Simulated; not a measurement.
# CeO2 (Fm-3m): from the cell to its phonons, part 2 of 2

Task: relax CeO2 (Fm-3m), then find its harmonic phonons.

DFT PBE+U, scalar-relativistic, plane waves, PAW.

So far. Step 4 (Relaxing to small forces for the phonons): The forces vanish by symmetry and the pressure is 0.000 GPa, within the tolerances set. The cell now holds 13.65 Å³/atom. Step 5 (Linear response at the zone centre): Before it was imposed, the acoustic sum rule was missed by 7.1e-5 eV/Å² and the charge sum rule by 6.1e-4 e. Small misses are needed for a sound result but don't prove that mesh and cutoff are converged. The relaxed cell has a = 5.472 Å (conventional setting).

## Step 6: Response at finite wavevector (continued)

Interpolated from a 4×4×4 q mesh, with the LO-TO term (at Γ the limit along the path; where Γ stands inside the path, tables give the limit on arrival). The phonon branches at the labelled points (cm⁻¹):

| point | branch 1 | branch 2 | branch 3 | branch 4 | branch 5 | branch 6 | branch 7 | branch 8 | branch 9 |
| --- | --- | --- | --- | --- | --- | --- | --- | --- | --- |
| Γ | 0 | 0 | 0 | 259 | 259 | 431 | 431 | 431 | 532 |
| halfway | 79 | 79 | 187 | 239 | 239 | 323 | 436 | 436 | 550 |
| X | 124 | 124 | 130 | 217 | 217 | 254 | 437 | 437 | 570 |
| halfway | 123 | 135 | 138 | 215 | 230 | 257 | 432 | 440 | 566 |
| U | 120 | 156 | 159 | 201 | 264 | 273 | 416 | 444 | 556 |
| jump to K | 120 | 156 | 159 | 201 | 264 | 273 | 416 | 444 | 556 |
| halfway | 96 | 102 | 164 | 236 | 319 | 374 | 380 | 444 | 525 |
| Γ | 0 | 0 | 0 | 259 | 259 | 431 | 431 | 431 | 532 |
| halfway | 84 | 84 | 142 | 282 | 282 | 409 | 410 | 410 | 521 |
| L | 110 | 110 | 196 | 332 | 332 | 368 | 368 | 398 | 504 |
| halfway | 115 | 154 | 183 | 244 | 262 | 354 | 367 | 446 | 536 |
| W | 125 | 171 | 186 | 188 | 188 | 357 | 357 | 464 | 553 |
| halfway | 124 | 144 | 145 | 207 | 223 | 279 | 416 | 450 | 562 |
| X | 124 | 124 | 130 | 217 | 217 | 254 | 437 | 437 | 570 |

Tetrahedra on a 20×20×20 mesh, mean over bins of 5 cm-1. Interpolated from a 4×4×4 q mesh. Table of phonon density of states by wavenumber; read off at these points:

| wavenumber (cm⁻¹) | phonon density of states (1/cm⁻¹/cell) |
| --- | --- |
| 2 | 0 |
| 18 | 2.8e-4 |
| 32 | 0.00106 |
| 48 | 0.00224 |
| 62 | 0.00407 |
| 78 | 0.00692 |
| 92 | 0.0125 |
| 112 | 0.0564 |
| 128 | 0.0152 |
| 142 | 0.0169 |
| 158 | 0.0182 |
| 172 | 0.0130 |
| 188 | 0.0374 |
| 202 | 0.0204 |
| 218 | 0.0206 |
| 232 | 0.0190 |
| 248 | 0.0203 |
| 258 | 0.0249 |
| 262 | 0.0213 |
| 278 | 0.0173 |
| 298 | 0.016 |
| 312 | 0.0158 |
| 328 | 0.0163 |
| 342 | 0.0143 |
| 358 | 0.00554 |
| 372 | 0.0206 |
| 388 | 0.0154 |
| 402 | 0.0164 |
| 418 | 0.0200 |
| 432 | 0.0371 |
| 438 | 0.0409 |
| 448 | 0.0340 |
| 462 | 0.00396 |
| 482 | 0 |
| 498 | 1.0e-5 |
| 512 | 0.00424 |
| 528 | 0.0267 |
| 542 | 0.0220 |
| 558 | 0.0146 |
| 572 | 2.0e-5 |

The partial phonon density of states has structure finer than the step of the table below, so its rows give means over 20 cm⁻¹, whole bins alone (the curve runs from -10 to 597 cm⁻¹). Peaks (cm⁻¹: height): Ce 115.9: 0.0498, 184.6: 0.0253; O 260.9: 0.0188, 436.5: 0.0388, 531.9: 0.0223.

Phonopy on the run's constants, 17x17x17 mesh, Gaussian sigma 4.3 cm-1. Interpolated from a 4×4×4 q mesh. Partial phonon density of states against wavenumber; means over each step; values in 1/cm⁻¹/cell:

| wavenumber (cm⁻¹) | Ce | O |
| --- | --- | --- |
| 0 | 2.9e-5 | 7.4e-6 |
| 20 | 3.6e-4 | 7.9e-5 |
| 40 | 0.00141 | 2.8e-4 |
| 60 | 0.00323 | 5.6e-4 |
| 80 | 0.00698 | 9.3e-4 |
| 100 | 0.0215 | 0.00142 |
| 120 | 0.0390 | 0.00139 |
| 140 | 0.0142 | 0.00269 |
| 160 | 0.0124 | 0.00558 |
| 180 | 0.0192 | 0.00691 |
| 200 | 0.0132 | 0.0104 |
| 220 | 0.00558 | 0.0150 |
| 240 | 0.00319 | 0.0165 |
| 260 | 0.00352 | 0.0178 |
| 280 | 0.00155 | 0.0155 |
| 300 | 8.9e-4 | 0.0152 |
| 320 | 5.4e-4 | 0.0150 |
| 340 | 3.8e-4 | 0.0135 |
| 360 | 2.1e-4 | 0.0130 |
| 380 | 9.4e-5 | 0.0157 |
| 400 | 1.1e-4 | 0.0162 |
| 420 | 1.9e-4 | 0.0228 |
| 440 | 3.2e-4 | 0.0351 |
| 460 | 7.1e-5 | 0.0103 |
| 480 | 0 | 7.8e-5 |
| 500 | 1.5e-5 | 8.3e-4 |
| 520 | 8.2e-4 | 0.0127 |
| 540 | 9.1e-4 | 0.0216 |
| 560 | 1.6e-4 | 0.0125 |
| 580 | 9.5e-7 | 4.8e-4 |

Harmonic thermodynamic functions per atom, from the density of states. Interpolated from a 4×4×4 q mesh. Thermodynamic functions, by row:

| T (K) | F_vib (meV/atom) | S (J/mol-atom/K) | C_V (J/mol-atom/K) |
| --- | --- | --- | --- |
| 0 | 54.18 | 0 | 0 |
| 50 | 54.01 | 1.259 | 3.193 |
| 100 | 52.35 | 5.387 | 9.285 |
| 200 | 41.91 | 14.62 | 17.27 |
| 300 | 22.59 | 22.39 | 20.79 |
| 400 | -3.96 | 28.62 | 22.42 |
| 500 | -36.34 | 33.72 | 23.26 |
| 600 | -73.57 | 38.01 | 23.75 |
| 700 | -114.9 | 41.69 | 24.05 |
| 800 | -159.8 | 44.92 | 24.26 |
| 900 | -207.9 | 47.78 | 24.4 |
| 1000 | -258.8 | 50.36 | 24.5 |

Harmonic mean-square displacement, third of the trace. Interpolated from a 4×4×4 q mesh. Mean square displacements, by row:

| T (K) | Ce1 U_eq (Å²) | O2 U_eq (Å²) | O3 U_eq (Å²) |
| --- | --- | --- | --- |
| 0 | 9.20e-4 | 0.00338 | 0.00338 |
| 100 | 0.00146 | 0.0038 | 0.0038 |
| 300 | 0.00369 | 0.00667 | 0.00667 |
| 600 | 0.00724 | 0.01216 | 0.01216 |

Symmetry leaves 8 wavevectors to solve. The lowest mode among them, the acoustic zeros apart, lies at q = (0, 0.25, 0.25) and is real, 78.6 cm⁻¹.

## Step 7: Summary of results

- space group after relaxation (within 0.01 Å): Fm-3m
- volume per atom: 13.7 Å³
- gap on the k-mesh: 2.27 eV
- highest optical mode at the zone centre (no LO-TO term): 431 cm⁻¹
- top of the zone-centre spectrum with the field: 532 cm⁻¹
- lowest optical zone-centre mode: 259 cm⁻¹
- mean high-frequency dielectric constant: 6.51
- mean static dielectric constant: 27.5
- largest Born charge (third of the trace): 5.52 e
- lowest mode on the q mesh (acoustic modes at Γ apart): 78.6 cm⁻¹
- highest frequency on the path or at a solved wavevector: 570 cm⁻¹
- zero-point energy per atom: 54.2 meV
- heat capacity at 300 K: 20.8 J/(mol atoms K)
- vibrational entropy at 300 K: 22.4 J/(mol atoms K)
- Debye temperature (second moment): 602 K
- imaginary modes on the 4×4×4 q mesh: none

**Reading.** The structure is a minimum as far as tested: no mode is imaginary at the 8 irreducible wavevectors of the 4×4×4 mesh, and the softest away from the acoustic zeros lies at 79 cm⁻¹. Without the field, the optical modes at Γ span 259 to 431 cm⁻¹. The highest mode in this list at Γ, 431.0 cm⁻¹, is mostly motion of O (100 % of the kinetic energy). With the macroscopic field of the longitudinal modes the top of the zone-centre spectrum lies at 532 cm⁻¹, against 431 cm⁻¹ without it. Lattice motion raises the mean dielectric constant from 6.508 to 27.55. The strongest infrared line is at 259 cm⁻¹. On the path and the mesh, the widest gap between branches runs from 464 to 504 cm⁻¹. The program warns that the interpolation holds no quadrupole term, so branches close to Γ can be off in this crystal. Spin-orbit coupling is left out, which can matter for the heavy elements here. These are harmonic frequencies at zero temperature: anharmonic shifts, linewidths and thermal expansion are left out.

Comparison with the measured values:

| quantity | measured | PBE+U, PAW |
| --- | --- | --- |
| lattice constant a (Å) | 5.41168 | 5.472 (+1.1 %) |
| Raman mode, F2g (cm⁻¹) | 465 | 431 (-7.3 %) |

Measured values from pmc:5294393 (2017) and arxiv:1205.3334 (2012).

**Verdict.** The lattice constant a is off by +1.1 %: fair agreement. The Raman mode is off by -7.3 %: a clear miss. The grades are ours: good and fair within 0.7 and 1.5 % for the lattice constant a and 3 and 7 % for the Raman mode. For lattice constants and Raman mode the calculation has a static lattice, without zero-point motion or thermal expansion (measured at up to 300 K). As a rule both would widen the computed cell, so the excess over experiment is if anything larger than shown.

Measured cost of this study's runs, whether or not they are used above (PBE+U, CeO2, 3 atoms, cutoff 420 eV), all on 4 threads of Arm Neoverse V1, shared host:

| run | k-mesh | q-mesh | runs | wall time |
| --- | --- | --- | --- | --- |
| SCF | 6×6×6 | – | 1 | 1.7 s |
| cell relaxation | 6×6×6 | – | 1 | 4.6 s |
| cell relaxation | 8×8×8 | – | 2 | 2.5 to 3 s each |
| DFPT phonons | 8×8×8 | – | 1 | 34 s |
| DFPT phonons | 8×8×8 | 4×4×4 | 1 | 3.6 min |

[Hosts, paths, dates, database ids (printed as entryN), source tags and the programs' standing remarks are cut or masked in the printed files.]
